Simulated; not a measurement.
# P_Al (0) in a 64-atom cell of AlP (F-43m), part 2 of 2

Aim: the structure, spin and electronic states of P_Al in AlP (F-43m) with charge 0. The model is a cell of 64 host atoms with 1 Al taken out and 1 P put in.

Plane-wave PAW DFT, HSE06; relaxation and single points of a defect supercell.

So far: The structure; Relaxing the atoms, HSE06.

In doubt: a hybrid run on one k-point (step 3), which bears on gaps, levels and energies.

## (3) Levels and charges at this geometry

Level of this step: plane-wave PAW DFT, HSE06; single point of a neutral defect supercell on the structure relaxed with HSE06.

This run also reports how far each state near the gap is spread, and the spin density at the nuclei.

The input, q0_M2.point/input.yaml:

```yaml
crystal:
  checkpoint: "../q0_M2.relax_smeared.run"
  host: checkpoint
basis:
  ecutwfc: 420
  xc_grid: 2
hamiltonian:
  xc: hse06
kpoints:
  mp_grid: { grid: [1, 1, 1] }
magnetization:
  spin_polarized: true
  initial_magnetization: 2
  spin_locking: { lock_magnetization: hard }
scf:
  occupations: { method: fermi_dirac, width: 0.01 }
  max_iter: 80
output:
  forces: true
  eigenvalues: true
  charged_corrections:
    epsilon: 8.28
    static_epsilon: 10.4
    defect_position: [0.5, 0.5, 0.5]
  eigenstates: { localisation: true }
  populations: true
  efg: {}
  write_density: true
  write_potential: true
  volumetric_format: npy
checkpoint:
  read: "../q0_M2.relax_smeared.run"
  write: "../q0_M2.point.run"
  compress: false
  write_wavefunctions: false
  write_every: 100000
```

Started as:

```console
$ dft run input.yaml --threads 4 --pin off --max-ram 11304MiB --backend cpu --events-out ev --progress --plain --runs-dir out
```

Numbers of over 12 decimals in the logs are rounded to 6 here.

Log:

```text
[...]
Warning: at least one further symmetry operation maps every atom of the structure, as the run holds it, onto an atom to within 2.02e-5 (fractional), and is not used: no operation is sought that the atoms, as the run holds them, miss by more than 2.00e-5, [...]
crystal.checkpoint: the structure is that of <dir>, a `relax` run, at its step 9: its result, under hse06 at a charge of 0 e; 64 atoms read, 0 with a starting moment; crystal.structure_sha256 for this input is
[...]
Crystal: 64 atoms, lattice volume = 1283.479 Å³
Basis set: ecut = 420 eV, 25173 PW (Γ), exchange–correlation on 150×150×150 points (8 copies of the dense FFT grid, shifted against one another)
Bands: 194, of which v1, the nominal top of the filled ones, is band 129 counted from 1 (128 counted from 0)
Symmetry: 1 space group operations
[...]
k-points: 1
[...]
Stability of the state it starts from, as read at its close in the collinear treatment: not read, because the functional holds exact exchange (a hybrid, or Hartree-Fock), whose exchange loop this test does not read (fock_operator); its run was given moments
[...]
Frozen-core exchange: fock
[...]
SCF iter   2: F=-41665.999291 eV  HF=-41665.999291 eV  |F-HF|=9.60e-9  |Δ(HF+E_count)|=   8.38e-9  Δρ=8.33e-7 (↑8.33e-7 ↓6.11e-7)  dr2=2.97e-9  dr2_m=5.35e-9  M=2.000 μB ∫|m|=2.237 μB  ethr=2.66e-12  ⟨swp⟩=4.0  Hψ=723  notcnv=0  defer=20
SCF 1 converged in 2 iterations: F = -41665.999291 eV  dr2 = 2.97e-9
[...]
hybrid outer 1: dexx = +2.843e-10 eV, tail = 1.75e-8 eV
[...]
SCF iter   1: F=—  HF=-41665.999291 eV  |F-HF|=—  |Δ(HF+E_count)|=         —  Δρ=8.54e-7 (↑8.54e-7 ↓6.20e-7)  dr2=3.27e-9  dr2_m=5.62e-9  M=2.000 μB ∫|m|=2.237 μB  β_m=0.30  ethr=3.40e-11  ⟨swp⟩=15.0  Hψ=1099  notcnv=0
[...]
SCF iter   4: F=-41665.999291 eV  HF=-41665.999291 eV  |F-HF|=3.64e-11  |Δ(HF+E_count)|=   1.16e-9  Δρ=7.43e-8 (↑7.43e-8 ↓6.60e-8)  dr2=7.58e-11  dr2_m=4.33e-11  M=2.000 μB ∫|m|=2.237 μB  ethr=1.02e-12 (applied; sched 1.00e-12)  ⟨swp⟩=4.5  Hψ=774  notcnv=0
SCF 2 converged in 4 iterations: F = -41665.999291 eV  dr2 = 7.58e-11
[...]
Magnetization: 2.0000 μB (130.0000 up, 128.0000 down)
Absolute magnetization: 2.2435 μB (∫|ρ↑−ρ↓|, with the PAW one-centre terms)
[...]
Per-site moments (μB) at R_I (Å): [(0.00132083, 0.969581), (0.00155925, 0.969262), (0.0010815, 0.969375), [... 61 left out ...]
Free energy (F): -41665.999291 eV
[...]
Internal energy: -41665.999291 eV  (E = F + TS)
E sigma→0 (E₀):  -41665.999291 eV
Fermi energy:    6.594326 (↑ 6.649511, ↓ 5.760459) eV
[...]
--- Forces (eV/Å), atoms counted from 1 ---
  atom   1  Al    -0.00017246     0.00001185    -0.00041574
  atom   2  Al    -0.00043221    -0.00012713     0.00015272
  [... 5 atoms left out ...]
  atom   8  P     -0.00108115    -0.00086889     0.00094087
  [... 22 atoms left out ...]
  atom  31  P     -0.00065899     0.00054353    -0.00030936
  [... 10 atoms left out ...]
  atom  42  Al    -0.00094859     0.00003606    -0.00019535
  [... 1 atom left out ...]
  atom  44  Al     0.00021740    -0.00111770     0.00036294
  [... 1 atom left out ...]
  atom  46  P     -0.00107991     0.00006380    -0.00085728
  [... 3 atoms left out ...]
  atom  50  Al    -0.00075399     0.00082524     0.00015333
  atom  51  Al     0.00013859    -0.00091346    -0.00055120
  [... 1 atom left out ...]
  atom  53  P      0.00099076    -0.00102573    -0.00140356
  [... 3 atoms left out ...]
  atom  57  P      0.00042407     0.00118471     0.00038757
  [... 1 atom left out ...]
  atom  59  Al    -0.00043301     0.00002915    -0.00095466
  [... 5 atoms left out ...]
  max |Σ_I F_I| component: 5.99e-5 eV/Å
--- PAW observables at the nuclei: V_zz in 10²¹ V/m², potentials from the cell's mean, atoms counted from 1 ---
  [... 14 lines on atoms farther from the defect left out ...]
  atom   8  P  V_zz =   +10.059878   η = 0.0209   by run symmetry: allowed
            electrostatic potential = -1492.496274 V   contact ρ = 16000.261359 e/Å³   contact ρ_s (e/Å³): all electrons +0.919471, valence +0.881675
  [... 44 lines on atoms farther from the defect left out ...]
  atom  31  P  V_zz =   +10.058925   η = 0.0208   by run symmetry: allowed
[...]
atom  42  Al V_zz =    +0.389238   η = 0.0040   by run symmetry: allowed
[...]
atom  44  Al V_zz =    +0.388522   η = 0.0036   by run symmetry: allowed
[...]
atom  46  P  V_zz =    +9.183072   η = 0.0001   by run symmetry: allowed
[...]
atom  50  Al V_zz =    +0.864577   η = 0.1805   by run symmetry: allowed
[...]
atom  51  Al V_zz =    +1.033995   η = 0.1755   by run symmetry: allowed
[...]
atom  53  P  V_zz =   +10.058991   η = 0.0209   by run symmetry: allowed
[...]
atom  57  P  V_zz =    -2.163507   η = 0.0014   by run symmetry: allowed
[...]
atom  59  Al V_zz =    +0.389709   η = 0.0042   by run symmetry: allowed
[...]
--- Band table (eV) ---
[...]
--- Löwdin populations: 64 sites ---
  site symbol       q [e]    m [muB]
     0     Al      2.5607     0.0113
     1     Al      2.5619     0.0141
  [... 5 atoms left out ...]
     7      P      5.2025     0.1255
  [... 22 atoms left out ...]
    30      P      5.2025     0.1255
  [... 10 atoms left out ...]
    41     Al      2.5792     0.0362
  [... 1 atom left out ...]
    43     Al      2.5792     0.0362
  [... 1 atom left out ...]
    45      P      5.2802     0.2354
  [... 3 atoms left out ...]
    49     Al      2.5760     0.0306
    50     Al      2.5752     0.0342
  [... 1 atom left out ...]
    52      P      5.2025     0.1254
  [... 3 atoms left out ...]
    56      P      4.6834     0.3273
  [... 1 atom left out ...]
    58     Al      2.5792     0.0362
  [... 5 atoms left out ...]
  spilling = 0.008548 (of n_electrons = 258.000000)
```

The job ended after 2.9 min (4 threads of Arm Neoverse V1, shared host; peak memory 2.6 GiB; 11 min of CPU time).

Reading the cycles: dr2 is the Hartree energy of the density residual (eV), the measure of convergence; HF is the Harris–Foulkes estimate of the energy, which meets the free energy F at convergence.

From eigenstates.tsv, first k-point; energies on the run's zero. The participation number counts the atoms that a state is spread over, of 64; bands count from 0.

```tsv
spin	band	energy (eV)	occupation	participation	largest share on	share
down	122	3.940	1.00	27.7	P22	0.09
down	123	3.940	1.00	27.7	P22	0.09
down	124	3.954	1.00	21.5	P22	0.12
down	125	4.721	1.00	48.6	P61	0.03
down	126	4.721	1.00	48.6	P24	0.03
down	127	4.736	1.00	49.4	P14	0.03
down	128	6.781	0.00	15.1	P57	0.13
down	129	6.916	0.00	50.2	P57	0.07
down	130	6.962	0.00	57.7	P57	0.04
down	131	6.962	0.00	57.7	P57	0.04
down	132	7.974	0.00	56.5	Al12	0.03
up	124	3.946	1.00	21.4	P22	0.12
up	125	4.708	1.00	48.5	P23	0.03
up	126	4.708	1.00	48.5	P24	0.03
up	127	4.719	1.00	49.1	P14	0.03
up	128	6.039	1.00	13.1	P57	0.14
up	129	6.408	1.00	32.1	P57	0.12
up	130	6.898	0.00	55.3	P57	0.05
up	131	6.898	0.00	55.3	P57	0.05
up	132	7.648	0.00	25.8	P57	0.14
up	133	7.903	0.00	41.3	P57	0.07
up	134	7.903	0.00	41.3	P57	0.07
```

Under HSE06 at the zone centre alone, the highest filled state is spin up, spread over 32 of 64 atoms, and the lowest empty one, 0.37 eV above it, is spin down, spread over 15 of 64 atoms.

Valence electrons by atom (Löwdin), nearest atoms first, with the excess over far atoms of the same element, which can also hold differences between inequivalent host sites (the log counts sites from 0):

```tsv
atom	distance from the centre (Å)	electrons	excess
P57	0.15	4.683	-0.694
P46	2.27	5.280	-0.098
P53	2.31	5.202	-0.175
P8	2.31	5.202	-0.175
P31	2.31	5.203	-0.175
Al44	3.83	2.579	0.016
Al59	3.84	2.579	0.016
Al42	3.84	2.579	0.016
```

The largest moments in the atoms' spheres: P57 0.17, P46 0.11, P31 0.06, P8 0.06, P53 0.06, Al17 0.01 μB.

Contact couplings A = (2/3) μ0 ge μB gN μN ρs / (2S h), for each element's most abundant magnetic isotope:

```tsv
atom	isotope	distance from the centre (Å)	contact spin density (e/Å³)	A (MHz)
P57	31P	0.15	12.5	1678.3
P46	31P	2.27	2.71	363.0
P31	31P	2.31	0.920	123.5
P8	31P	2.31	0.919	123.4
P53	31P	2.31	0.919	123.3
P6	31P	5.91	0.522	70.1
P30	31P	5.91	0.522	70.1
P54	31P	5.91	0.522	70.0
Al17	27Al	7.67	0.523	45.2
Al9	27Al	7.67	0.523	45.1
```

Spin density in the ac plane at fractional y = 0.500, through the centre, with atoms of Al and P within 0.45 Å of it.

Values in units of 1e-2 e/Å³, 13 rows by 16 columns, each cell a mean:
```
 0.1  0.1  0.0  0.0  0.0  0.1  0.1  0.1  0.0  0.1  0.0  0.0  0.1  0.1  0.1  0.2
 0.0  0.1  0.2  0.0  0.1  0.2  0.2  0.1  0.0  0.1  0.1  0.0  0.2  0.4  0.3  0.1
 0.0  0.1  0.1  0.0  0.1  0.3  0.2  0.1  0.0  0.0  0.1  0.0  0.1  0.4  0.2  0.1
 0.0  0.0  0.0  0.0  0.0  0.0  0.2  0.2  0.2  0.2  0.0 -0.1  0.0  0.0  0.0  0.0
 0.0  0.0  0.0  0.0  0.0  0.5  0.8  0.4  0.1  0.6  0.8  0.1  0.0  0.1  0.1  0.0
 0.0  0.0  0.0  0.0  0.2  0.4  0.3  3.0  3.7  0.4  0.5  0.3  0.0  0.0  0.0  0.0
 0.0  0.0  0.0  0.0  0.2  0.2  1.3  3.3  4.6  2.4  0.2  0.2  0.1  0.0  0.0  0.0
 0.0  0.0  0.0  0.0  0.2  0.7  1.6  2.9  1.5  0.6  0.7  0.2  0.1  0.2  0.2  0.1
 0.0  0.0  0.1  0.0  0.0  0.4  0.8  0.4  0.1  0.6  0.6  0.0  0.2  0.3  0.2  0.1
 0.0  0.0  0.1  0.0  0.0 -0.1  0.1  0.1  0.1  0.1  0.0  0.0  0.0  0.1  0.0  0.0
 0.0  0.0  0.1  0.0  0.1  0.1  0.0  0.0  0.0  0.0  0.0  0.0  0.0  0.1  0.1  0.0
 0.0  0.0  0.0  0.0  0.0  0.0  0.0  0.0  0.0  0.0  0.0  0.0  0.1  0.2  0.1  0.1
 0.1  0.1  0.0  0.0  0.0  0.0  0.0  0.0  0.0  0.0  0.0  0.0  0.0  0.0  0.0  0.1
```
Columns run along a (10.9 Å), rows up along c (10.9 Å). Atoms in or near the plane, at fractional coordinates: Al at (0.00, 0.00), Al at (0.25, 0.25), Al at (0.00, 0.50), Al at (0.25, 0.75), Al at (0.50, 0.00), Al at (0.75, 0.25), P at (0.49, 0.49), Al at (0.75, 0.75).

Valence density in the ac plane at fractional y = 0.500, through the centre, with atoms of Al and P within 0.45 Å of it. It is the smooth field of the valence electrons, not physical close to the nuclei.

Values in e/Å³, 13 rows by 16 columns, each cell a mean:
```
0.13 0.20 0.12 0.05 0.04 0.09 0.18 0.16 0.13 0.20 0.12 0.05 0.04 0.09 0.18 0.16
0.13 0.18 0.19 0.15 0.13 0.18 0.19 0.14 0.13 0.18 0.19 0.15 0.13 0.18 0.19 0.15
0.04 0.09 0.19 0.16 0.13 0.20 0.12 0.05 0.04 0.09 0.19 0.16 0.14 0.20 0.12 0.05
0.03 0.08 0.17 0.13 0.10 0.18 0.10 0.04 0.03 0.08 0.18 0.13 0.10 0.19 0.10 0.04
0.10 0.15 0.20 0.17 0.16 0.20 0.17 0.11 0.11 0.16 0.21 0.18 0.16 0.20 0.18 0.12
0.16 0.21 0.13 0.07 0.06 0.11 0.26 0.47 0.49 0.29 0.13 0.07 0.06 0.11 0.20 0.18
0.09 0.17 0.09 0.04 0.03 0.08 0.36 0.45 0.44 0.40 0.09 0.03 0.03 0.07 0.16 0.11
0.17 0.21 0.15 0.09 0.08 0.14 0.29 0.48 0.44 0.27 0.15 0.09 0.08 0.13 0.20 0.19
0.08 0.13 0.20 0.19 0.17 0.22 0.16 0.10 0.09 0.13 0.21 0.19 0.17 0.21 0.15 0.09
0.03 0.07 0.16 0.11 0.08 0.17 0.10 0.04 0.03 0.07 0.16 0.11 0.08 0.17 0.09 0.03
0.06 0.11 0.20 0.18 0.16 0.21 0.13 0.06 0.06 0.11 0.19 0.18 0.16 0.21 0.13 0.07
0.16 0.20 0.18 0.12 0.10 0.16 0.20 0.17 0.16 0.20 0.17 0.11 0.10 0.16 0.20 0.17
0.11 0.18 0.10 0.04 0.03 0.08 0.17 0.13 0.10 0.18 0.10 0.04 0.03 0.08 0.17 0.13
```
Columns run along a (10.9 Å), rows up along c (10.9 Å). Atoms in or near the plane, at fractional coordinates: Al at (0.00, 0.00), Al at (0.25, 0.25), Al at (0.00, 0.50), Al at (0.25, 0.75), Al at (0.50, 0.00), Al at (0.75, 0.25), P at (0.49, 0.49), Al at (0.75, 0.75).

Electrostatic potential energy in the ac plane at fractional y = 0.500, through the centre, with atoms of Al and P within 0.45 Å of it. With pseudopotentials it is smooth inside the atoms' cores, unlike the true potential.

Ten even steps from '0' (-13 eV) to '9' (10 eV), each cell a mean:
```
3127999999997213205899999998512
1368999999998631247899999998742
7788898889988877788889889998887
9999886556789999999887556788999
9999851111589999999873011378999
9999731451279999999850353058999
9999840330379999999861242168999
9999874213688999999875212578999
8898888778888899998888777888898
5678899999988776788889999998875
1147999999987400047899999998620
5216899999986000006899999998404
3127899999986000006899999998512
1368999999987410147899999998742
7788898888888876778888888998887
9999886556788999998887545788999
9999851111589999999873011278999
9999731451279999999850353058999
9999730330379999999861132168999
9999863213689999999875212578999
8998888778888988899888777888998
5678899999988765578899999998875
1147999999997411126899999998621
5216899999986125404899999998404
```
Columns run along a (10.9 Å; values clipped at the 3rd and 97th percentile), rows up along c (10.9 Å). Atoms in or near the plane, at fractional coordinates: Al at (0.00, 0.00), Al at (0.25, 0.25), Al at (0.00, 0.50), Al at (0.25, 0.75), Al at (0.50, 0.00), Al at (0.75, 0.25), P at (0.49, 0.49), Al at (0.75, 0.75).

From the caveats of place-levels on the HSE06 run of this state at the zone centre alone, each cut to its opening words:

- charge 0 (2 μB): its energy less the host's errs by more the larger the cell: their exchange is not summed between the same points
- charge 0 (2 μB): its only k-point is the zone centre, where a defect's energies can be off by tenths of an eV or more
- charge 0 (2 μB): flagged: gap may close across zone
- charge 0 (2 μB): flagged: stability check not made

## (4) What came out

| Item | Value |
| --- | --- |
| charge | 0 |
| total moment | 2.00 μB, locked in the input |
| energy over the lowest state of this charge, uncorrected | 0.23 eV |
| energy gained in the first finished relaxation of this state as set up | 1.17 eV, from the randomly displaced start |
| largest displacement from the ideal sites | 0.15 Å |
| neighbours of P57 | P 2.27, P 2.27, P 2.27, P 2.42, Al 3.72, Al 3.72, Al 3.72 Å |
| move of P57 off its site | 0.15 Å |
| highest filled state at the first k-point | spin up, spread over 32 of 64 atoms |
| lowest empty state at the first k-point | 0.37 eV above it, spin down, spread over 15 of 64 atoms |
| largest contact hyperfine coupling | 1678 MHz (31P, P57) |

**Reading.** At charge 0 the cell relaxes by 1.17 eV from its start (a figure that depends in part on that start) in its first finished relaxation; after the last one (HSE06) atoms stand up to 0.15 Å from the ideal sites; at the first k-point the highest filled state is spread over 32 of 64 atoms and the lowest empty one lies 0.37 eV above it. place-levels (HSE06) holds charge 0 at 0 μB (lowest) and 2 μB (0.23 eV over the lowest). Another run of this charge, with another spin or start, lies 0.23 eV lower under HSE06 at the zone centre alone, so this is not the ground state. The energy fell by 1.172 eV from the randomly displaced start; against the sites as typed, P57 ends farthest off, by 0.15 Å, once the mean shift is taken out. What this leaves open: sampling at the zone centre alone can move energies of charged and open-shell states by tenths of an eV or more in cells of this size.

[Logs are printed without paths, hosts, clocks, repeated set-up lines and the standing remarks that a program may print on its own settings, such as how far it seeks lower states.]

[Hosts, paths, dates, database ids (printed as entryN), source tags and the programs' standing remarks are cut or masked in the printed files.]

[A defect's name tells the site on which it was built; relaxed atoms can leave that site.]

[For some hosts the program warned that the k-mesh of the response run may be too coarse for force constants and the static dielectric constant; such warnings are not shown here.]
